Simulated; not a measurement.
# ZnCo3C: parallel and opposed starts, part 2 of 2

A self-consistent run ends on one state, which hangs on the start. Several orders of ZnCo3C are therefore started and their energies compared.

Plane-wave spin-polarised DFT; first run at PBEsol; each input names its own settings.

So far, largest site moment (μB): step 2 (run 1 (ferro +++)) 0.312; step 3 (start moments [0.0, 2.0, 2.0, -2.0, 0.0] μB, initial order …) 0.312.

**4. Order 3, typed as antiferro q=(0,0,1/2) +−+−−+**

Level of this step: PBEsol; plane-wave spin-polarised DFT, collinear, PAW, self-consistent single point; PAW set soft_1.

Wavevectors q are in fractions of the reciprocal vectors of the first cell as typed.

This order needs a doubled cell of 10 atoms.

input.yaml

```yaml
crystal:
  lattice:
    - [3.72695436, 0.0, 0.0]
    - [0.0, 3.72695436, 0.0]
    - [0.0, 0.0, 7.45390872]
  atoms:
    - { symbol: Zn, position: [0.0, 0.0, 0.0] }
    - { symbol: Zn, position: [0.0, 0.0, 0.5] }
    - { symbol: Co, position: [0.0, 0.5, 0.25], spin: 2.0 }
    - { symbol: Co, position: [0.0, 0.5, 0.75], spin: -2.0 }
    - { symbol: Co, position: [0.5, 0.5, 0.0], spin: 2.0 }
    - { symbol: Co, position: [0.5, 0.5, 0.5], spin: -2.0 }
    - { symbol: Co, position: [0.5, 0.0, 0.25], spin: -2.0 }
    - { symbol: Co, position: [0.5, 0.0, 0.75], spin: 2.0 }
    - { symbol: C, position: [0.5, 0.5, 0.25] }
    - { symbol: C, position: [0.5, 0.5, 0.75] }
magnetization:
  spin_polarized: true
kpoints:
  mp_grid: { grid: [10, 10, 5] }
hamiltonian:
  xc: pbesol
  pseudopotentials: { kind: paw, paw: { folder: soft_1 }, xc_functional: pbe }
scf:
  occupations: { method: fermi_dirac, width: 0.1 }
  lower_state_search: "off"
checkpoint:
  write: ground.run
  compress: false
  write_wavefunctions: false
  write_every: 100000
```

Run with:

```
dft run input.yaml --threads 4 --pin off --max-ram 8192MiB --backend cpu --events-out ev --progress --plain --runs-dir out
```

Numbers of over 12 decimals in the logs are rounded to 6 here.

What it wrote:

```text
[...]
Crystal: 10 atoms, lattice volume = 103.536 Å³
Basis set: ecut = 420 eV, 2041 PW (Γ)
Bands: 88, of which v1, the nominal top of the filled ones, is band 67 counted from 1 (66 counted from 0)
Symmetry: 8 space group operations
[...]
k-points: 63 of 500 (time reversal used)
[...]
Starting moments: Σ|m| = 12 μB on 6 of 10 sites
[...]
Free energy (F): -37613.860004 eV
[...]
Internal energy: -37613.507841 eV  (E = F + TS)
E sigma→0 (E₀):  -37613.683922 eV
Entropy (-TS):   -0.352163 eV (-35.216 meV/atom)
Fermi energy:    16.019342 eV
[...]
[key lines of the parts left out:]
SCF converged after 30 iterations
Magnetization: 0.0000 μB (67.0000 up, 67.0000 down)
```

It took 55 s on 4 threads of Arm Neoverse V1, shared host; peak memory 0.91 GiB.

The site moment vanishes on all atoms.

The run ends non-magnetic by the rule used here (no moment over 0.15 μB; the largest is 0.000), 1.42 meV an atom above the first run in free energy.

**5. Start 4: antiferro q=(1/2,1/2,1/2) +−+−+−**

The density is converged from the given moments; the state reached depends on that start.

The cell is doubled to 10 atoms to hold this order.

This run holds the same structure in another cell (a 3.727 → 7.454 Å, b 3.727 → 5.271 Å, c 7.454 → 5.271 Å, α 90.0 → 60.0°, β 90.0 → 45.0°, γ 90.0 → 45.0°).

input.yaml, the sections that differ from step 4:

```yaml
crystal:
  lattice:
    - [7.45390872, 0.0, 0.0]
    - [3.72695436, 3.72695436, 0.0]
    - [3.72695436, 0.0, 3.72695436]
  atoms:
    - { symbol: Zn, position: [0.0, 0.0, 0.0] }
    - { symbol: Zn, position: [0.5, 0.0, 0.0] }
    - { symbol: Co, position: [0.5, 0.5, 0.5], spin: 2.0 }
    - { symbol: Co, position: [0.0, 0.5, 0.5], spin: -2.0 }
    - { symbol: Co, position: [0.0, 0.5, 0.0], spin: 2.0 }
    - { symbol: Co, position: [0.5, 0.5, 0.0], spin: -2.0 }
    - { symbol: Co, position: [0.0, 0.0, 0.5], spin: 2.0 }
    - { symbol: Co, position: [0.5, 0.0, 0.5], spin: -2.0 }
    - { symbol: C, position: [0.75, 0.5, 0.5] }
    - { symbol: C, position: [0.25, 0.5, 0.5] }
kpoints:
  mp_grid: { grid: [5, 10, 10] }
# magnetization, hamiltonian, scf, checkpoint: as in step 4
```

What it wrote:

```text
[...]
Crystal: 10 atoms, lattice volume = 103.536 Å³
Basis set: ecut = 420 eV, 2085 PW (Γ)
Bands: 88, of which v1, the nominal top of the filled ones, is band 67 counted from 1 (66 counted from 0)
Symmetry: 12 space group operations
[...]
k-points: 58 of 500
[...]
Starting moments: Σ|m| = 12 μB on 6 of 10 sites
[...]
Free energy (F): -37613.859984 eV
[...]
Internal energy: -37613.507821 eV  (E = F + TS)
E sigma→0 (E₀):  -37613.683902 eV
Entropy (-TS):   -0.352162 eV (-35.216 meV/atom)
Fermi energy:    16.019347 eV
[...]
[key lines of the parts left out:]
SCF converged after 25 iterations
Magnetization: 0.0000 μB (67.0000 up, 67.0000 down)
```

Run time: 24 s. Hardware: 4 threads; peak memory 0.96 GiB.

The run ends non-magnetic by the rule used here (no moment over 0.15 μB; the largest is 0.000), 1.42 meV an atom above the first run in free energy.

**6. Start 5: antiferro q=(0,0,1/2) +−+−+−**

The density is converged from the given moments; the state reached depends on that start.

This order needs a doubled cell of 10 atoms.

input.yaml, the sections that differ from step 5:

```yaml
crystal:
  lattice:
    - [3.72695436, 0.0, 0.0]
    - [0.0, 3.72695436, 0.0]
    - [0.0, 0.0, 7.45390872]
  atoms:
    - { symbol: Zn, position: [0.0, 0.0, 0.0] }
    - { symbol: Zn, position: [0.0, 0.0, 0.5] }
    - { symbol: Co, position: [0.0, 0.5, 0.25], spin: 2.0 }
    - { symbol: Co, position: [0.0, 0.5, 0.75], spin: -2.0 }
    - { symbol: Co, position: [0.5, 0.5, 0.0], spin: 2.0 }
    - { symbol: Co, position: [0.5, 0.5, 0.5], spin: -2.0 }
    - { symbol: Co, position: [0.5, 0.0, 0.25], spin: 2.0 }
    - { symbol: Co, position: [0.5, 0.0, 0.75], spin: -2.0 }
    - { symbol: C, position: [0.5, 0.5, 0.25] }
    - { symbol: C, position: [0.5, 0.5, 0.75] }
kpoints:
  mp_grid: { grid: [10, 10, 5] }
# magnetization, hamiltonian, scf, checkpoint: as in step 5
```

What it wrote:

```text
[...]
Crystal: 10 atoms, lattice volume = 103.536 Å³
Basis set: ecut = 420 eV, 2041 PW (Γ)
Bands: 88, of which v1, the nominal top of the filled ones, is band 67 counted from 1 (66 counted from 0)
Symmetry: 8 space group operations
[...]
k-points: 63 of 500 (time reversal used)
[...]
Starting moments: Σ|m| = 12 μB on 6 of 10 sites
[...]
Free energy (F): -37613.862066 eV
[...]
Internal energy: -37613.522759 eV  (E = F + TS)
E sigma→0 (E₀):  -37613.692413 eV
Entropy (-TS):   -0.339307 eV (-33.931 meV/atom)
Fermi energy:    16.027446 eV
[...]
[key lines of the parts left out:]
SCF converged after 27 iterations
Magnetization: 0.0000 μB (67.0000 up, 67.0000 down)
```

Elapsed: 46 s, on 4 threads; peak memory 0.91 GiB.

The run ends antiferromagnetic, with moments up to 0.296 μB; some typed moments fell under 0.15 μB, 1.21 meV an atom above the first run in free energy.

**7. Ranking**

Lowest of the starts tried; no proof of the ground state; «order kept» is no where a typed moment turned over or fell under 0.15 μB. Ranking, by row:

```csv
typed order,final state,order kept,energy over the lowest (meV an atom),energy (meV a magnetic atom),largest moment (μB),net moment (μB a cell),atoms
ferri ++-,ferromagnetic,no,0,0,0.312,0.899,5
ferro +++,ferromagnetic,yes,0,0,0.312,0.899,5
"antiferro q=(0,0,1/2) +-+-+-",antiferromagnetic,no,1.211,2.018,0.296,0,10
"antiferro q=(0,0,1/2) +-+--+",non-magnetic,no,1.417,2.361,0,0,10
"antiferro q=(1/2,1/2,1/2) +-+-+-",non-magnetic,no,1.419,2.365,0,0,10
```

**8. Outcome**

| Quantity | Value |
| --- | --- |
| lowest state found | ferromagnetic (typed ferri ++−) |
| largest site moment in that state | 0.312 μB |
| net moment a cell in that state | 0.9 μB |
| next state | antiferromagnetic, 2.02 meV a magnetic atom higher |

What this shows: Of the runs that finished, the ferromagnetic state from the start «ferri ++−» lies lowest, with moments up to 0.312 μB, 2.0 meV a magnetic atom below the next, an antiferromagnetic state. 4 of 5 starts lost or turned typed moments, so their energies belong to the state reached, not the one typed. These are free energies at a smearing of 0.1 eV; extrapolated to zero width the step to the next state is 5.13 meV a magnetic atom.

Caveats: Only free energies at a smearing of 0.1 eV are compared; with states at the Fermi level the differences shift at zero width. Only 3 distinct collinear end states were compared; further patterns, canted and longer-period orders are not in the ranking. The cell is a computed entry of a database, at its computed volume; whether it is the phase that this substance takes at low temperature was not checked, so the results belong to this structure alone. The program's own search for lower states was off in the run that this rests on.

[Logs and program files are shortened in this print: banners, set-up blocks, solver, clock and traceback lines can be left out without a mark of their own.]

[Logs are printed without paths, hosts, clocks, repeated set-up lines and the standing remarks that a program may print on its own settings, such as how far it seeks lower states.]

[Hosts, paths, dates, database ids (printed as entryN), source tags and the programs' standing remarks are cut or masked in the printed files.]

[Where a cell is said to come from a database of computed structures, the database is the Materials Project.]
